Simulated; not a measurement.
# LiF (Fm-3m): K_Li, q = 0, part 2 of 2

One charge state (0) of a substitutional impurity in LiF (Fm-3m), run in a cell of 54 host atoms with 1 Li taken out and 1 K put in.

Plane-wave PAW DFT, PBEsol; relaxation and single points of a defect supercell.

So far: Set-up; Relaxing the atoms, PBEsol.

## (3) Single point on the relaxed structure

Level of this step: plane-wave PAW DFT, PBEsol; single point of a neutral defect supercell on the structure relaxed with PBEsol; PAW set soft_1.

Defect states can disperse in a cell of this size, so the energy is taken again at a 2×2×2 shifted mesh, on the relaxed structure. This run also reports how far each state near the gap is spread.

The sampling is now a 2×2×2 shifted mesh.

File q0.point/input.yaml:

```yaml
crystal:
  checkpoint: "../q0.relax.run"
  host: checkpoint
basis:
  ecutwfc: 420
  xc_grid: 2
hamiltonian:
  xc: pbesol
  pseudopotentials: { kind: paw, paw: { folder: soft_1 }, xc_functional: pbe }
kpoints:
  mp_grid: { grid: [2, 2, 2], shift: [0.5, 0.5, 0.5] }
scf:
  occupations: { method: fermi_dirac, width: 0.01 }
  max_iter: 60
output:
  forces: true
  eigenvalues: true
  charged_corrections:
    epsilon: 2.09
    static_epsilon: 9.46
    defect_position: [0.666667, 0.666667, 0.333333]
  eigenstates: { localisation: true }
  populations: true
  band_densities: [{ bands: [v1, v1] }, { bands: [c1, c1] }]
  write_density: true
  write_potential: true
  volumetric_format: npy
checkpoint:
  read: "../q0.relax.run"
  write: "../q0.point.run"
  compress: false
  write_wavefunctions: false
  write_every: 100000
```

Run with:

```sh
$ dft run input.yaml --threads 4 --pin off --max-ram 7536MiB --backend cpu --events-out ev --progress --plain --runs-dir out
```

Numbers of over 12 decimals in the logs are rounded to 6 here.

The program printed:

```text
[...]
crystal.checkpoint: the structure is that of <dir>, a `relax` run, at its step 6: its result, under pbesol at a charge of 0 e; 54 atoms read, 0 with a starting moment; crystal.structure_sha256 for this input is
[...]
Crystal: 54 atoms, lattice volume = 434.138 Å³
Basis set: ecut = 420 eV, 8441 PW (Γ), exchange–correlation on 120×120×120 points (8 copies of the dense FFT grid, shifted against one another)
Bands: 192, of which v1, the nominal top of the filled ones, is band 138 counted from 1 (137 counted from 0)
Symmetry: 1 space group operations
[...]
k-points: 4 of 8 (time reversal used)
[...]
SCF iter   6: F=-28487.160631 eV  HF=-28487.160631 eV  |F-HF|=6.91e-11  |Δ(HF+E_count)|=   5.10e-8  Δρ=1.08e-6  dr2=3.77e-9  ethr=3.62e-11  ⟨swp⟩=6.0  Hψ=3212  notcnv=0
SCF 1 converged in 6 iterations: F = -28487.160631 eV  dr2 = 3.77e-9
[...]
SCF converged after 6 iterations
Free energy (F): -28487.160631 eV
[...]
Internal energy: -28487.160631 eV  (E = F + TS)
E sigma→0 (E₀):  -28487.160631 eV
Fermi energy:    6.154344 eV
[...]
--- Forces (eV/Å), atoms counted from 1 ---
  atom   1  Li    -0.00076886    -0.00092103    -0.00125972
  atom   2  F     -0.00354521    -0.00285835     0.00013306
  [... 25 atoms left out ...]
  atom  28  F     -0.00292042    -0.00193307     0.00141512
  [... 3 atoms left out ...]
  atom  32  F     -0.00234281     0.00167462    -0.00091659
  [... 1 atom left out ...]
  atom  34  F     -0.00114939     0.00022264     0.00005650
  atom  35  Li     0.00070075    -0.00009897     0.00025548
  [... 8 atoms left out ...]
  atom  44  F      0.00140031    -0.00216117    -0.00097583
  atom  45  Li    -0.00071802     0.00038581    -0.00138355
  atom  46  F      0.00058842    -0.00145371     0.00070483
  atom  47  Li     0.00065990     0.00043120    -0.00031974
  [... 2 atoms left out ...]
  atom  50  F      0.00110581     0.00012776    -0.00120624
  atom  51  K      0.00029689     0.00038234     0.00009244
  [... 3 atoms left out ...]
  max |Σ_I F_I| component: 4.37e-6 eV/Å
--- Band table (eV) ---
[...]
[... further k-points left out ...]
--- Löwdin populations: 54 sites ---
  site symbol       q [e]
     0     Li      2.2203
     1      F      7.7220
  [... 25 atoms left out ...]
    27      F      7.7272
  [... 3 atoms left out ...]
    31      F      7.7272
  [... 1 atom left out ...]
    33      F      7.7271
    34     Li      2.2164
  [... 8 atoms left out ...]
    43      F      7.7272
    44     Li      2.2164
    45      F      7.7271
    46     Li      2.2164
  [... 2 atoms left out ...]
    49      F      7.7272
    50      K      8.1596
  [... 3 atoms left out ...]
  spilling = 0.006031 (of n_electrons = 276.000000)
--- Band densities, each state counted as filled ---
  window                                       electrons  max residual (eV)  cut levels
  bands: [v1, v1]                               2.000000             3.4e-9           1
  bands: [c1, c1]                               2.000000             4.4e-4           0
```

Elapsed: 30 s, on 4 threads of Arm Neoverse V1, shared host; peak memory 1.8 GiB; 1.8 min of CPU time.

Under PBEsol at a 2×2×2 shifted mesh the largest force component on this structure is 0.01 eV/Å.

States next to the filling edge at the first k-point, on the run's own zero (eigenstates.tsv). The participation number counts the atoms that a state is spread over, of 54; bands count from 0.

| spin | band | energy (eV) | occupation | participation | largest share on | share |
| --- | --- | --- | --- | --- | --- | --- |
| both | 132 | 1.381 | 2.00 | 18.7 | F44 | 0.08 |
| both | 133 | 1.384 | 2.00 | 15.1 | F28 | 0.09 |
| both | 134 | 1.414 | 2.00 | 19.6 | F44 | 0.09 |
| both | 135 | 1.414 | 2.00 | 19.6 | F50 | 0.08 |
| both | 136 | 1.550 | 2.00 | 12.9 | F32 | 0.14 |
| both | 137 | 1.550 | 2.00 | 12.9 | F44 | 0.16 |
| both | 138 | 10.745 | 0.00 | 52.2 | K51 | 0.03 |
| both | 139 | 11.755 | 0.00 | 50.8 | F6 | 0.04 |
| both | 140 | 11.971 | 0.00 | 42.5 | K51 | 0.04 |
| both | 141 | 12.215 | 0.00 | 46.2 | K51 | 0.04 |
| both | 142 | 12.354 | 0.00 | 43.2 | K51 | 0.06 |

Under PBEsol at the first k-point of a 2×2×2 shifted mesh, the highest filled state is spread over 13 of 54 atoms, and the lowest empty one, 9.20 eV above it, is spread over 52 of 54 atoms.

Valence electrons by atom (Löwdin), nearest atoms first, with the excess over far atoms of the same element, which can also hold differences between inequivalent host sites (the log counts sites from 0):

| atom | distance from the centre (Å) | electrons | excess |
| --- | --- | --- | --- |
| K51 | 0.00 | 8.160 | - |
| F28 | 2.26 | 7.727 | 0.005 |
| F46 | 2.27 | 7.727 | 0.005 |
| F34 | 2.27 | 7.727 | 0.005 |
| F44 | 2.27 | 7.727 | 0.005 |
| F32 | 2.27 | 7.727 | 0.005 |
| F50 | 2.27 | 7.727 | 0.005 |
| Li47 | 2.90 | 2.216 | -0.004 |

Smooth density of the highest filled band in the ac plane at fractional y = 0.667, through the centre, with atoms of Li and K within 0.45 Å of it.

Ten steps, logarithmic in the rise over the least value, from '_' (0.000 Å⁻³) to '@' (0.050 Å⁻³), each cell a mean:
```
__________________________..____________________
______....________________..____________________
__....__________________________________________
__....______..__________________________________
____________..__________________________________
________....____________________________________
________....________________________....________
________________..______________________________
______________________........__________________
____________________....::::::..________________
__________________..::..::::::........__..______
________________..::::::....::....::::..__..____
__..____________..::::::..--++==....::::..______
__..______________..::::::**%%%%++..::::::..____
__________________......::**@@@@##==....::..____
____________________......==%%@@%%##++......____
____________________........==**@@@@%%--......__
______________________..::::..==%%@@%%==::::::..
____________....______..::::::..==****--..::::..
________..______________..::::....::::__..::::..
____________________..____..........::::::......
______________________..______......::::::::..__
__________________________________....::::....__
..____________________________________....______
```
Columns run along a (8.5 Å), rows up along c (8.5 Å). Atoms in or near the plane, at fractional coordinates: Li at (0.01, 0.99), Li at (0.01, 0.33), Li at (0.00, 0.67), Li at (0.33, 0.00), Li at (0.33, 0.33), Li at (0.33, 0.67), Li at (0.67, 0.99), K at (0.67, 0.33), Li at (0.67, 0.67).

Smooth density of the lowest empty band in the ac plane at fractional y = 0.667, through the centre, with atoms of Li and K within 0.45 Å of it.

Values in units of 1e-2 Å⁻³, 13 rows by 16 columns, each cell a mean:
```
0.7 0.3 0.4 0.4 0.3 0.4 0.3 0.5 0.5 0.4 0.5 0.5 0.4 0.6 0.6 0.4
0.3 0.3 0.4 0.4 0.4 0.4 0.4 0.5 0.5 0.4 0.4 0.3 0.4 0.5 0.4 0.4
0.4 0.4 0.4 0.4 0.3 0.4 0.4 0.4 0.5 0.4 0.3 0.4 0.4 0.5 0.5 0.4
0.4 0.4 0.4 0.3 0.4 0.5 0.4 0.6 0.6 0.3 0.6 0.3 0.4 0.5 0.4 0.4
0.7 0.3 0.4 0.4 0.4 0.7 0.5 0.9 0.9 0.8 0.7 0.6 0.4 0.5 0.5 0.4
0.4 0.4 0.5 0.4 0.5 0.7 0.9 1.2 1.1 1.1 1.1 1.0 0.8 0.6 0.5 0.5
0.5 0.5 0.5 0.5 0.5 0.8 1.0 1.0 0.7 0.5 0.7 1.1 1.2 1.0 0.7 0.5
0.3 0.4 0.4 0.4 0.3 0.6 1.0 1.0 0.4 0.4 0.8 0.4 0.8 1.2 1.0 0.4
1.0 0.3 0.4 0.4 0.4 1.0 0.7 1.2 0.7 0.5 1.9 1.5 0.3 1.0 1.1 0.6
0.4 0.3 0.4 0.4 0.3 0.3 0.5 1.1 1.1 0.6 0.5 0.9 0.2 0.6 1.1 0.9
0.7 0.5 0.5 0.5 0.5 0.5 0.5 0.8 1.1 1.2 0.9 0.6 0.5 0.8 1.1 1.0
0.6 0.5 0.4 0.5 0.4 0.4 0.5 0.5 0.7 0.9 1.1 1.1 1.0 1.1 1.1 0.9
0.6 0.3 0.4 0.4 0.3 0.7 0.3 0.5 0.5 0.3 0.7 0.6 0.9 0.9 0.8 0.5
```
Columns run along a (8.5 Å), rows up along c (8.5 Å). Atoms in or near the plane, at fractional coordinates: Li at (0.01, 0.99), Li at (0.01, 0.33), Li at (0.00, 0.67), Li at (0.33, 0.00), Li at (0.33, 0.33), Li at (0.33, 0.67), Li at (0.67, 0.99), K at (0.67, 0.33), Li at (0.67, 0.67).

Electrostatic potential energy in the ac plane at fractional y = 0.667, through the centre, with atoms of Li and K within 0.45 Å of it. With pseudopotentials it is smooth inside the atoms' cores, unlike the true potential.

Values in eV, 13 rows by 16 columns, each cell a mean:
```
-22 -10   6   7   0 -17 -13   4   8   4 -15 -20   0   7   7  -5
  4   3   6   8   7   6   4   6   8   8   6   3   5   8   8   7
  7   8   7   6   4   6   8   8   7   4   4   7   8   7   6   5
-12   4   8   3 -16 -19   1   8   7  -6 -22  -8   6   7   1 -17
-27  -7   7   7  -7 -25 -12   5   7   2 -19 -22   0   7   5 -14
 -1   1   7   8   7   2   1   5   7   7   4   0   4   8   8   6
  7   7   8   7   7   7   7   7   5   3   4   6   7   8   7   7
 -4   6   7   4  -7  -5   5   7   2 -18 -23  -9   5   7   3  -8
-28  -7   6   5 -15 -29  -9   5   4 -18 -33 -31  -9   6   3 -17
 -9  -5   6   8   3  -8  -6   5   7   2 -16 -26 -13   4   7   3
  7   7   7   8   7   7   7   7   8   7   5   2   3   6   7   7
  5   8   8   6   0   2   7   8   7   3   1   5   7   7   4   1
-21   0   7   5 -14 -26  -6   7   7  -6 -24 -11   5   7   2 -19
```
Columns run along a (8.5 Å; values clipped at the 3rd and 97th percentile), rows up along c (8.5 Å). Atoms in or near the plane, at fractional coordinates: Li at (0.01, 0.99), Li at (0.01, 0.33), Li at (0.00, 0.67), Li at (0.33, 0.00), Li at (0.33, 0.33), Li at (0.33, 0.67), Li at (0.67, 0.99), K at (0.67, 0.33), Li at (0.67, 0.67).

From the caveats of place-levels on the PBEsol run of this state at a 2×2×2 shifted mesh, each cut to its opening words:

- charge 0: its alignment with the host at atomic sites is doubtful: the cell is too small to show whether the defect's potential has decayed: take a larger one

## (4) What came out

```yaml
charge: 0
total_moment: none, the run has no spin polarisation
energy_gained_in_the_first_finished_relaxation_of_this_state_as_set_up: 3.74 eV, from the randomly displaced start
largest_displacement_from_the_ideal_sites: 0.26 Å
neighbours_of_k51: F 2.27, F 2.27, F 2.27, F 2.27, F 2.27, F 2.27 Å
move_of_k51_off_its_site: 0.00 Å
highest_filled_state_at_the_first_k_point: spread over 13 of 54 atoms
lowest_empty_state_at_the_first_k_point: 9.20 eV above it, spread over 52 of 54 atoms
```

At charge 0 the cell relaxes by 3.74 eV from its start (a figure that depends in part on that start) in its first finished relaxation; after the last one (PBEsol) atoms stand up to 0.26 Å from the ideal sites; at the first k-point the highest filled state is spread over 13 of 54 atoms and the lowest empty one lies 9.20 eV above it. place-levels (PBEsol) holds charge 0 at 0 μB, and puts (+1/0) at 0.00 eV (with band filling) and (0/−1) at 9.13 eV (with band filling) above the valence top, with a gap of 9.06 eV. The energy fell by 3.739 eV from the randomly displaced start; against the sites as typed, F32 ends farthest off, by 0.26 Å, once the mean shift is taken out. Limits: the images are only 8.5 Å apart; PBEsol makes the gap too small and tends to spread out bound carriers.

[Logs are printed without paths, hosts, clocks, repeated set-up lines and the standing remarks that a program may print on its own settings, such as how far it seeks lower states.]

[Hosts, paths, dates, database ids (printed as entryN), source tags and the programs' standing remarks are cut or masked in the printed files.]

[A defect's name tells the site on which it was built; relaxed atoms can leave that site.]

[For some hosts the program warned that the k-mesh of the response run may be too coarse for force constants and the static dielectric constant; such warnings are not shown here.]
